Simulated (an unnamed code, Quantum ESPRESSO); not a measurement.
# Lattice dynamics of KBr (Pm-3m) in two programs, part 3 of 4

How does KBr (Pm-3m) vibrate, and is this structure a minimum?

Quantum ESPRESSO 7.5; DFT LDA, scalar-relativistic, plane waves, JTH PAW pseudopotentials.

So far, highest frequency (cm⁻¹): step 7 (dispersion) 163. The relaxed cell has a = 3.833 Å (conventional setting).

## Step 8: Density of states

Sums over the zone need many more wavevectors than were solved, so the interpolation is sampled on a dense mesh.

matdyn.in reads:

```
&INPUT
  asr    = 'crystal'
  flfrc  = 'x.fc'
  dos    = .true.
  fldos  = 'x.dos'
  nk1    = 12
  nk2    = 12
  nk3    = 12
  deltaE = 1.0
/
```

Launch:

```console
$ matdyn.x -in matdyn.in > matdyn.out
```

Numbers of over 12 decimals in the logs are rounded to 6 here.

Log:

```text
[banner, memory and clock lines left out]
Program MATDYN v.7.5

 mass for atomic type   1 not given; uses mass from file x.fc
 mass for atomic type   2 not given; uses mass from file x.fc
 Norm of the difference between old and new effective charges:    8.297e-17

 Norm of the difference between old and new force-constants:   1.3084e-05
```

Numbers from this step:

```
share of modes beyond 3i cm⁻¹ on the dense interpolated mesh : 0
zero-point energy per atom                                   : 17.36 meV
heat capacity at 300 K                                       : 24.49 J/(mol atoms K)
vibrational entropy at 300 K                                 : 46.67 J/(mol atoms K)
```

The phonon density of states has structure finer than the step of the table below, so its rows give means over 5 cm⁻¹, whole bins alone (the curve runs from 0 to 163 cm⁻¹). Peaks (cm⁻¹: height): total 54.0: 0.0616, 90.0: 0.167, 95.0: 0.104, 119.0: 0.0757; Br 54.0: 0.0546, 90.0: 0.105, 95.0: 0.0635, 110.0: 0.0260; K 89.0: 0.0640, 108.0: 0.0371, 119.0: 0.0579, 123.0: 0.0506.

Tetrahedra. Phonon density of states against wavenumber; means over each step; values in 1/cm⁻¹/cell:

```
wavenumber (cm⁻¹)    total       Br        K
                5   1.2e-4   8.5e-5   3.9e-5
               10   4.9e-4   3.3e-4   1.6e-4
               15  0.00141   9.6e-4   4.5e-4
               20  0.00263  0.00180   8.3e-4
               25  0.00473  0.00327  0.00146
               30  0.00752  0.00526  0.00225
               35   0.0109  0.00779  0.00315
               40   0.0154   0.0112  0.00414
               45   0.0220   0.0167  0.00536
               50   0.0399   0.0332  0.00667
               55   0.0572   0.0505  0.00672
               60   0.0456   0.0398  0.00579
               65   0.0410   0.0355  0.00549
               70   0.0390   0.0333  0.00571
               75   0.0441   0.0347  0.00943
               80   0.0656   0.0370   0.0286
               85    0.101   0.0494   0.0521
               90    0.134   0.0783   0.0555
               95   0.0885   0.0506   0.0379
              100   0.0458   0.0138   0.0320
              105   0.0459   0.0150   0.0309
              110   0.0529   0.0211   0.0318
              115   0.0500   0.0146   0.0354
              120   0.0598   0.0135   0.0463
              125   0.0573  0.00990   0.0474
              130   0.0501  0.00688   0.0432
              135   0.0290  0.00251   0.0265
              140   0.0227  0.00207   0.0206
              145   0.0205  0.00227   0.0182
              150   0.0191  0.00253   0.0166
              155   0.0176  0.00283   0.0148
              160  0.00694  0.00179  0.00515
```

Harmonic thermodynamic functions per atom, summed over the density of states scaled to three modes an atom; melting is ignored. Thermodynamic functions:

```
T (K)  F_vib (meV/atom)  S (J/mol-atom/K)  C_V (J/mol-atom/K)
    0             17.36                 0                   0
   50             15.97             8.336               14.28
  100              8.22             20.97               21.31
  200            -22.54             36.84               23.95
  300            -66.13             46.67               24.49
  400            -118.3             53.75               24.69
  500              -177             59.27               24.78
  600            -240.8             63.79               24.83
  700              -309             67.62               24.86
  800            -380.8             70.94               24.88
  900            -455.9             73.87               24.89
 1000            -533.9              76.5                24.9
```

At 300 K the heat capacity has reached 98 % of the Dulong-Petit value.

## Step 9: Modes with the sum rule

A rigid shift of the crystal must cost nothing, but grids and finite bases break this; the acoustic sum rule is imposed before the matrix is diagonalised again. With Born charges the intensities follow, and the static dielectric tensor.

dynmat.in reads:

```
&INPUT
  fildyn = 'x.dyn1'
  asr    = 'simple'
  lperm  = .true.
/
```

Launch:

```console
$ dynmat.x -in dynmat.in > dynmat.out
```

Log:

```text
[banner, memory and clock lines left out]
Program DYNMAT v.7.5

     Reading Dynamical Matrix from file x.dyn1
     ...Force constants read
     ...epsilon and Z* read
     A direction for q was not specified:TO-LO splitting will be absent

     Polarizability (A^3 units)
     multiply by 0.582855 for Clausius-Mossotti correction
         9.619478    0.000000    0.000000
         0.000000    9.619478    0.000000
         0.000000    0.000000    9.619478

     IR activities are in (D/A)^2/amu units

# mode   [cm-1]    [THz]      IR
    1     -0.00   -0.0000    0.0000
    2      0.00    0.0000    0.0000
    3      0.00    0.0000    0.0000
    4    106.26    3.1856    1.2647
    5    106.26    3.1856    1.2647
    6    106.26    3.1856    1.2647

Electronic dielectric permittivity tensor (relative, adimensional)
         3.147081    0.000000    0.000000
         0.000000    3.147081    0.000000
         0.000000    0.000000    3.147081

 ... with zone-center polar mode contributions
         7.390164    0.000000    0.000000
         0.000000    7.390164   -0.000000
         0.000000   -0.000000    7.390164
```

Numbers from this step:

* mean static dielectric constant: 7.390

Zone-centre frequencies as printed; negative means imaginary. Modes:

```
mode  frequency (cm⁻¹)
   1                 0
   2                 0
   3                 0
   4             106.3
   5             106.3
   6             106.3
```

Degenerate modes summed, no LO-TO term. Infrared lines, with heights relative to the strongest:

```
position (cm⁻¹)  lines merged  label  IR intensity, relative
            106             3    T1u                     100
```

Static dielectric tensor (ions relaxed, fixed cell):

```
7.39 0.00 0.00
0.00 7.39 0.00
0.00 0.00 7.39
```

The rule moves no optical mode by more than 0.1 cm⁻¹.

## Step 10: Sum rules set otherwise: a sum rule for molecules or wires on a crystal

This rule also removes rotations, which suits molecules and not a crystal; it is tried to see the harm.

dynmat.in reads:

```
&INPUT
  fildyn = 'x.dyn1'
  asr    = 'zero-dim'
  lperm  = .true.
/
```

Launch:

```console
$ dynmat.x -in dynmat.in > dynmat.out
```

Log:

```text
[banner, memory and clock lines left out]
Program DYNMAT v.7.5

     Reading Dynamical Matrix from file x.dyn1
     ...Force constants read
     ...epsilon and Z* read
     Acoustic Sum Rule: || Z*(ASR) - Z*(orig)|| =    2.399234E+00
     Acoustic Sum Rule: ||dyn(ASR) - dyn(orig)||=    6.347005E-02
     A direction for q was not specified:TO-LO splitting will be absent

     Polarizability (A^3 units)
     multiply by 0.582855 for Clausius-Mossotti correction
         9.619478    0.000000    0.000000
         0.000000    9.619478    0.000000
         0.000000    0.000000    9.619478

     IR activities are in (D/A)^2/amu units

# mode   [cm-1]    [THz]      IR
    1     -0.00   -0.0000    0.0000
    2     -0.00   -0.0000    0.0000
    3      0.00    0.0000    0.0000
    4      0.00    0.0000    0.0000
    5      0.00    0.0000    0.0000
    6    106.27    3.1859    1.2647

Electronic dielectric permittivity tensor (relative, adimensional)
         3.147081    0.000000    0.000000
         0.000000    3.147081    0.000000
         0.000000    0.000000    3.147081

 ... with zone-center polar mode contributions
         4.561131    1.414050    1.414050
         1.414050    4.561131    1.414050
         1.414050    1.414050    4.561131
```

The program raised no error, yet the settings are not those of a careful run.

The fault: a sum rule for molecules or wires on a crystal; 2 optical modes are projected out to zero frequency, as if they were rotations, and the static dielectric tensor is spoilt.

For a crystal the rule has to be 'simple' or 'crystal'.

Zone-centre frequencies as printed; negative means imaginary. Modes:

```
mode  frequency (cm⁻¹)
   1                 0
   2                 0
   3                 0
   4                 0
   5                 0
   6             106.3
```

## Step 11: Modes along a direction of q (1 0 0)

A longitudinal polar mode sets up a macroscopic field that stiffens it; the term hangs on the direction from which q goes to zero.

dynmat.in reads:

```
&INPUT
  fildyn = 'x.dyn1'
  asr    = 'simple'
  q(1)   = 1.0
  q(2)   = 0.0
  q(3)   = 0.0
/
```

Launch:

```console
$ dynmat.x -in dynmat.in > dynmat.out
```

Log:

```text
[banner, memory and clock lines left out]
Program DYNMAT v.7.5

     Reading Dynamical Matrix from file x.dyn1
     ...Force constants read
     ...epsilon and Z* read

     Polarizability (A^3 units)
     multiply by 0.582855 for Clausius-Mossotti correction
         9.619478    0.000000    0.000000
         0.000000    9.619478    0.000000
         0.000000    0.000000    9.619478

     IR activities are in (D/A)^2/amu units

# mode   [cm-1]    [THz]      IR
    1     -0.00   -0.0000    0.0000
    2     -0.00   -0.0000    0.0000
    3      0.00    0.0000    0.0000
    4    106.26    3.1856    1.2647
    5    106.26    3.1856    1.2647
    6    162.83    4.8816    1.2647
```

This step gave:

```yaml
highest_mode_moved_by_the_lo_to_term: 162.8 cm⁻¹
```

Zone-centre frequencies as printed; negative means imaginary. Modes:

```
mode  frequency (cm⁻¹)
   1                 0
   2                 0
   3                 0
   4             106.3
   5             106.3
   6             162.8
```

The field moves one mode, from 106 to 163 cm⁻¹; the others stay.

## Step 12: The dispersion under another sum rule (asr no)

The sum rule corrects the force constants themselves, so it can shift branches at any wavevector, low ones most.

matdyn.in reads:

```
&INPUT
  asr              = 'no'
  flfrc            = 'x.fc'
  flfrq            = 'x.freq'
  flvec            = 'x.modes'
  q_in_band_form   = .true.
  q_in_cryst_coord = .true.
/
8
  0.0000000   0.0000000   0.0000000   8  ! GAMMA
  0.0000000   0.5000000   0.0000000   8  ! X
  0.5000000   0.5000000   0.0000000   8  ! M
  0.0000000   0.0000000   0.0000000   8  ! GAMMA
  0.5000000   0.5000000   0.5000000   8  ! R
  0.0000000   0.5000000   0.0000000   1  ! X
  0.5000000   0.5000000   0.5000000   8  ! R
  0.5000000   0.5000000   0.0000000   1  ! M
```

Launch:

```console
$ matdyn.x -in matdyn.in > matdyn.out
```

Log:

```text
[banner, memory and clock lines left out]
Program MATDYN v.7.5

 mass for atomic type   1 not given; uses mass from file x.fc
 mass for atomic type   2 not given; uses mass from file x.fc
```

Read from the output:

```yaml
lowest_frequency_on_the_path: 1.479 cm⁻¹
```

At the labelled points the branches move by no more than 1.6 cm⁻¹.

[end of part 3 of 4]

[Host names and launcher messages were left out of these logs when they were recorded.]

[Logs are printed without paths, hosts, clocks, repeated set-up lines and the standing remarks that a program may print on its own settings, such as how far it seeks lower states.]

[Hosts, paths, dates, database ids (printed as entryN), source tags and the programs' standing remarks are cut or masked in the printed files.]
